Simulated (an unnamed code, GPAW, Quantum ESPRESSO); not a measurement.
# Mg2Ge: valence-band photoemission, part 5 of 9

Wanted: projected DOS of Mg2Ge, weighted into photoemission and X-ray emission spectra, at several levels of theory.

unnamed code, Quantum ESPRESSO 7.5 and GPAW 26.7.0; DFT, PBE, plane-wave PAW, default files, scalar-relativistic (the session's first sound run).

So far. Step 5 (Quantum ESPRESSO: self-consistent run): The run ends at a pressure of 0.99 GPa.

The database entry behind the starting cell differs from later determinations by our own check (0.1 to 0.3 % short, probably kX units), so it need not match the best structure at ambient conditions.

### 6. Quantum ESPRESSO: denser mesh

Level of this step: DFT, PBE, plane waves, ultrasoft GBRV pseudopotentials, scalar-relativistic (Quantum ESPRESSO).

The levels for the density of states are solved on the fixed potential, without another SCF cycle.

nscf.in reads:

```
&control
  calculation = 'nscf'
  prefix = 'pes'
  outdir = './tmp'
  pseudo_dir = './pp'
  verbosity = 'high'
/
&system
  ibrav = 0
  nat = 3
  ntyp = 2
  ecutwfc = 40.0
  ecutrho = 200.0
  occupations = 'smearing'
  nbnd = 27
  smearing = 'fd'
  degauss = 0.00367
/
&electrons
  conv_thr = 3e-09
  mixing_beta = 0.5
  electron_maxstep = 120
  diago_full_acc = .true.
/
ATOMIC_SPECIES
Ge 72.6300 ge_pbe_v1.4.uspp.F.UPF
Mg 24.3050 mg_pbe_v1.4.uspp.F.UPF
CELL_PARAMETERS angstrom
 0.000000000 3.189000000 3.189000000
 3.189000000 0.000000000 3.189000000
 3.189000000 3.189000000 0.000000000
ATOMIC_POSITIONS crystal
Ge 0.000000000 0.000000000 0.000000000
Mg 0.750000000 0.750000000 0.750000000
Mg 0.250000000 0.250000000 0.250000000
K_POINTS automatic
14 14 14 0 0 0
```

Started as:

```console
OMP_NUM_THREADS=1 mpirun -n 4 pw.x -nk 4 -in nscf.in > nscf.out
```

The program printed:

```text
[banner, memory and clock lines left out]
Program PWSCF v.7.5 starts

          URL

     Atomic positions and unit cell read from directory:
     ./tmp/pes.save/

     Message from routine setup:
     using ibrav=0 with symmetry is DISCOURAGED, use correct ibrav instead

     G-vector sticks info

     bravais-lattice index     =            0
     lattice parameter (alat)  =       8.5225  a.u.
     unit-cell volume          =     437.7137 (a.u.)^3
     number of atoms/cell      =            3
     number of atomic types    =            2
     number of electrons       =        34.00
     number of Kohn-Sham states=           27
     kinetic-energy cutoff     =      40.0000  Ry
     charge density cutoff     =     200.0000  Ry
     Exchange-correlation=  SLA  PW   PBX  PBC
                           (   1   4   3   4   0   0   0)

     celldm(1)=   8.522527  celldm(2)=   0.000000  celldm(3)=   0.000000
     celldm(4)=   0.000000  celldm(5)=   0.000000  celldm(6)=   0.000000

     crystal axes: (cart. coord. in units of alat)
               a(1) = (   0.000000   0.707107   0.707107 )
               a(2) = (   0.707107   0.000000   0.707107 )
               a(3) = (   0.707107   0.707107   0.000000 )

     reciprocal axes: (cart. coord. in units 2 pi/alat)
               b(1) = ( -0.707107  0.707107  0.707107 )
               b(2) = (  0.707107 -0.707107  0.707107 )
               b(3) = (  0.707107  0.707107 -0.707107 )

     PseudoPot. # 1 for Ge read from file:
     ./pp/ge_pbe_v1.4.uspp.F.UPF
     Pseudo is Ultrasoft + core correction, Zval = 14.0
     Generated by new atomic code, or converted to UPF format
     Using radial grid of  873 points,  6 beta functions with:
                l(1) =   0
                l(2) =   0
                l(3) =   1
                l(4) =   1
                l(5) =   2
                l(6) =   2
     Q(r) pseudized with  8 coefficients,  rinner =    1.400   1.400   1.400
                                                       1.400   1.400

     PseudoPot. # 2 for Mg read from file:
     ./pp/mg_pbe_v1.4.uspp.F.UPF
     Pseudo is Ultrasoft, Zval = 10.0
     Generated by new atomic code, or converted to UPF format
     Using radial grid of  821 points,  7 beta functions with:
                l(1) =   0
                l(2) =   0
                l(3) =   0
                l(4) =   1
                l(5) =   1
                l(6) =   2
                l(7) =   2
     Q(r) pseudized with  8 coefficients,  rinner =    1.200   1.200   1.200
                                                       1.200   1.200

     atomic species   valence    mass     pseudopotential
     Ge               14.00    72.63000     Ge( 1.00)
     Mg               10.00    24.30500     Mg( 1.00)

     48 Sym. Ops., with inversion, found

                                    s                        frac. trans.

      isym =  1     identity

 cryst.   s( 1) = (     1          0          0      )
                  (     0          1          0      )
                  (     0          0          1      )

 cart.    s( 1) = (  1.0000000 -0.0000000  0.0000000 )
                  ( -0.0000000  1.0000000  0.0000000 )
                  ( -0.0000000  0.0000000  1.0000000 )

      isym =  2     180 deg rotation - cart. axis [0,0,1]

 cryst.   s( 2) = (     0          1         -1      )
                  (     1          0         -1      )
                  (     0          0         -1      )

 cart.    s( 2) = ( -1.0000000  0.0000000  0.0000000 )
                  (  0.0000000 -1.0000000  0.0000000 )
                  (  0.0000000 -0.0000000  1.0000000 )

      isym =  3     180 deg rotation - cart. axis [0,1,0]

 cryst.   s( 3) = (     0         -1          1      )
                  (     0         -1          0      )
                  (     1         -1          0      )

 cart.    s( 3) = ( -1.0000000 -0.0000000 -0.0000000 )
                  (  0.0000000  1.0000000 -0.0000000 )
                  (  0.0000000  0.0000000 -1.0000000 )

      isym =  4     180 deg rotation - cart. axis [1,0,0]

 cryst.   s( 4) = (    -1          0          0      )
                  (    -1          0          1      )
                  (    -1          1          0      )

 cart.    s( 4) = (  1.0000000  0.0000000 -0.0000000 )
                  ( -0.0000000 -1.0000000 -0.0000000 )
                  ( -0.0000000 -0.0000000 -1.0000000 )

      isym =  5     180 deg rotation - cart. axis [1,1,0]

 cryst.   s( 5) = (    -1          0          1      )
[...]
cart.    s( 5) = ( -0.0000000  1.0000000 -0.0000000 )
[...]
isym =  6     180 deg rotation - cart. axis [1,-1,0]

 cryst.   s( 6) = (     0         -1          0      )
[...]
cart.    s( 6) = (  0.0000000 -1.0000000 -0.0000000 )
[...]
isym =  7      90 deg rotation - cart. axis [0,0,-1]

 cryst.   s( 7) = (     0          1          0      )
[...]
cart.    s( 7) = (  0.0000000  1.0000000  0.0000000 )
[...]
isym =  8      90 deg rotation - cart. axis [0,0,1]

 cryst.   s( 8) = (     1          0         -1      )
[...]
cart.    s( 8) = ( -0.0000000 -1.0000000  0.0000000 )
[...]
isym =  9     180 deg rotation - cart. axis [1,0,1]

 cryst.   s( 9) = (    -1          1          0      )
[...]
cart.    s( 9) = (  0.0000000  0.0000000  1.0000000 )
[...]
isym = 10     180 deg rotation - cart. axis [-1,0,1]

 cryst.   s(10) = (     0          0         -1      )
[...]
cart.    s(10) = ( -0.0000000  0.0000000 -1.0000000 )
[...]
isym = 11      90 deg rotation - cart. axis [0,1,0]

 cryst.   s(11) = (     0          0          1      )
[...]
cart.    s(11) = ( -0.0000000 -0.0000000  1.0000000 )
[...]
isym = 12      90 deg rotation - cart. axis [0,-1,0]

 cryst.   s(12) = (     1         -1          0      )
[...]
cart.    s(12) = (  0.0000000 -0.0000000 -1.0000000 )
[...]
isym = 13     180 deg rotation - cart. axis [0,1,1]

 cryst.   s(13) = (     1          0          0      )
[...]
cart.    s(13) = ( -1.0000000  0.0000000 -0.0000000 )
[...]
isym = 14     180 deg rotation - cart. axis [0,1,-1]

 cryst.   s(14) = (    -1          0          0      )
[...]
cart.    s(14) = ( -1.0000000 -0.0000000  0.0000000 )
[...]
isym = 15      90 deg rotation - cart. axis [-1,0,0]

[...]
6.5190   8.3770   9.8851   9.8851  10.2066  11.9355  11.9355  13.1466
    14.0578  15.3899  15.3899

     occupation numbers
     1.0000   1.0000   1.0000   1.0000   1.0000   1.0000   1.0000   1.0000
[...]
0.0000   0.0000   0.0000

          k = 0.1515 0.1515-0.1515 (  1889 PWs)   bands (ev):

[...]
15.1555  16.5447  16.5447

     occupation numbers
[...]
0.0000   0.0000   0.0000

          k = 0.2020 0.2020-0.2020 (  1877 PWs)   bands (ev):

[...]
16.5073  17.7427  17.7427

     occupation numbers
[...]
0.0000   0.0000   0.0000

          k = 0.2525 0.2525-0.2525 (  1868 PWs)   bands (ev):

[...]
17.7006  17.7006  17.9714

     occupation numbers
[...]
0.0000   0.0000   0.0000

          k = 0.3030 0.3030-0.3030 (  1874 PWs)   bands (ev):

[...]
16.4665  16.4665  17.4652

     occupation numbers
[...]
0.0000   0.0000   0.0000

          k =-0.3536-0.3536 0.3536 (  1892 PWs)   bands (ev):

[...]
15.5600  15.5600  16.7939

     occupation numbers
[...]
0.0000   0.0000   0.0000

          k = 0.1010 0.0000-0.0000 (  1868 PWs)   bands (ev):

[...]
occupation numbers
[...]
k = 0.1515 0.0505-0.0505 (  1874 PWs)   bands (ev):

[...]
occupation numbers
[...]
k = 0.2020 0.1010-0.1010 (  1892 PWs)   bands (ev):

[...]
occupation numbers
[...]
k = 0.2525 0.1515-0.1515 (  1879 PWs)   bands (ev):

[...]
occupation numbers
[...]
k = 0.3030 0.2020-0.2020 (  1878 PWs)   bands (ev):

[...]
occupation numbers
[...]
k = 0.3536 0.2525-0.2525 (  1873 PWs)   bands (ev):

[...]
occupation numbers
[...]
k =-0.3030-0.4041 0.4041 (  1881 PWs)   bands (ev):

[...]
occupation numbers
[...]
k =-0.2525-0.3536 0.3536 (  1872 PWs)   bands (ev):

[...]
occupation numbers
[...]
k =-0.2020-0.3030 0.3030 (  1872 PWs)   bands (ev):

[...]
k =-0.1515-0.2525 0.2525 (  1877 PWs)   bands (ev):

[...]
k =-0.1010-0.2020 0.2020 (  1881 PWs)   bands (ev):

[...]
k =-0.0505-0.1515 0.1515 (  1879 PWs)   bands (ev):

[...]
k = 0.0000-0.1010 0.1010 (  1867 PWs)   bands (ev):

[...]
k = 0.2020 0.0000-0.0000 (  1876 PWs)   bands (ev):

[...]
k = 0.2525 0.0505-0.0505 (  1884 PWs)   bands (ev):

[...]
k = 0.3030 0.1010-0.1010 (  1880 PWs)   bands (ev):

[...]
k = 0.3536 0.1515-0.1515 (  1875 PWs)   bands (ev):

[...]
k =-0.2525-0.4546 0.4546 (  1864 PWs)   bands (ev):

[...]
k =-0.2020-0.4041 0.4041 (  1882 PWs)   bands (ev):

[...]
k =-0.1515-0.3536 0.3536 (  1874 PWs)   bands (ev):

[...]
k =-0.1010-0.3030 0.3030 (  1881 PWs)   bands (ev):

[...]
k =-0.0505-0.2525 0.2525 (  1881 PWs)   bands (ev):

[...]
k =-0.0000-0.2020 0.2020 (  1899 PWs)   bands (ev):

[...]
k = 0.3030-0.0000 0.0000 (  1876 PWs)   bands (ev):

[...]
k =-0.2020-0.5051 0.5051 (  1866 PWs)   bands (ev):

[...]
k =-0.1515-0.4546 0.4546 (  1863 PWs)   bands (ev):

[...]
k =-0.1010-0.4041 0.4041 (  1863 PWs)   bands (ev):

[...]
k = 0.5051-0.0000 0.0000 (  1864 PWs)   bands (ev):

[...]
k = 0.0000-0.5051 0.5051 (  1868 PWs)   bands (ev):

[...]
k = 0.6061-0.0000 0.0000 (  1884 PWs)   bands (ev):

[...]
k =-0.7071 0.0000 0.0000 (  1868 PWs)   bands (ev):

[...]
k = 0.2020 0.1010 0.0000 (  1875 PWs)   bands (ev):

[...]
k = 0.2525 0.1515-0.0505 (  1882 PWs)   bands (ev):

[...]
k = 0.3030 0.2020-0.1010 (  1877 PWs)   bands (ev):

[...]
k = 0.3536 0.2525-0.1515 (  1878 PWs)   bands (ev):

[...]
k = 0.3030 0.1010-0.0000 (  1879 PWs)   bands (ev):

[...]
k = 0.3536 0.1515-0.0505 (  1880 PWs)   bands (ev):

[...]
k = 0.4041 0.2020-0.1010 (  1874 PWs)   bands (ev):

[...]
k = 0.4041 0.1010-0.0000 (  1880 PWs)   bands (ev):

[...]
k = 0.4546 0.1515-0.0505 (  1872 PWs)   bands (ev):

[...]
k = 0.5051 0.1010 0.0000 (  1873 PWs)   bands (ev):

[...]
k = 0.0000-0.4041 0.5051 (  1870 PWs)   bands (ev):

[...]
k = 0.0000-0.5051 0.6061 (  1863 PWs)   bands (ev):

[...]
k =-0.7071 0.1010 0.0000 (  1858 PWs)   bands (ev):

[...]
k = 0.4041 0.2020 0.0000 (  1872 PWs)   bands (ev):

[...]
k =-0.1515-0.4546 0.6566 (  1860 PWs)   bands (ev):

[...]
k =-0.1010-0.4041 0.6061 (  1856 PWs)   bands (ev):

[...]
k =-0.0505-0.3536 0.5556 (  1861 PWs)   bands (ev):

[...]
k = 0.0000-0.3030 0.5051 (  1872 PWs)   bands (ev):

[...]
occupation numbers
[...]
k =-0.1010-0.5051 0.7071 (  1863 PWs)   bands (ev):

[...]
occupation numbers
[...]
k =-0.0505-0.4546 0.6566 (  1865 PWs)   bands (ev):

[...]
occupation numbers
[...]
k =-0.0000-0.4041 0.6061 (  1856 PWs)   bands (ev):

[...]
occupation numbers
[...]
k =-0.7071 0.2020-0.0000 (  1856 PWs)   bands (ev):

[...]
17.3891  18.6428  18.8651

     occupation numbers
[...]
0.0000   0.0000   0.0000

          k =-0.1010-0.4041 0.7071 (  1862 PWs)   bands (ev):

[...]
17.5427  17.7265  18.3571

     occupation numbers
[...]
0.0000   0.0000   0.0000

          k =-0.0505-0.3536 0.6566 (  1872 PWs)   bands (ev):

[...]
17.5423  18.0791  18.7527

     occupation numbers
[...]
1.0000   1.0000   1.0000   1.0000   1.0000   1.0000   1.0000   1.0000
     1.0000   0.0000   0.0000   0.0000   0.0000   0.0000   0.0000   0.0000
     0.0000   0.0000   0.0000

          k =-0.7071 0.3030-0.0000 (  1872 PWs)   bands (ev):

   -69.3710 -69.3707 -36.1514 -36.1509 -36.1436 -36.1399 -36.1328 -36.1325
   -16.9612 -16.9604 -16.9591 -16.9447 -16.9437  -1.3103   2.8182   3.2902
     4.0392   9.1675   9.8464  10.8276  11.2056  15.0491  15.2944  16.2544
    17.5372  18.3612  18.9556

     occupation numbers
     1.0000   1.0000   1.0000   1.0000   1.0000   1.0000   1.0000   1.0000
     1.0000   1.0000   1.0000   1.0000   1.0000   1.0000   1.0000   1.0000
     1.0000   0.0000   0.0000   0.0000   0.0000   0.0000   0.0000   0.0000
     0.0000   0.0000   0.0000

     the Fermi energy is     6.8311 ev
     (compare with:     6.8202 eV, computed in scf)

     XML data file, pseudopotentials, collected wavefunctions

```

This step gave:

```
Fermi energy : 6.831 eV
```

(Part 5 of 9 ends here.)

[Logs are printed without paths, hosts, clocks, repeated set-up lines and the standing remarks that a program may print on its own settings, such as how far it seeks lower states.]

[Hosts, paths, dates, database ids (printed as entryN), source tags and the programs' standing remarks are cut or masked in the printed files.]

[Maps of the electrostatic potential energy from the unnamed code leave out the sawtooth potential of an applied field or a dipole correction, so their vacuum need not be flat; work functions include it.]

[Peak lists hold at most the 14 tallest peaks of each spectrum; further lines can be left out.]
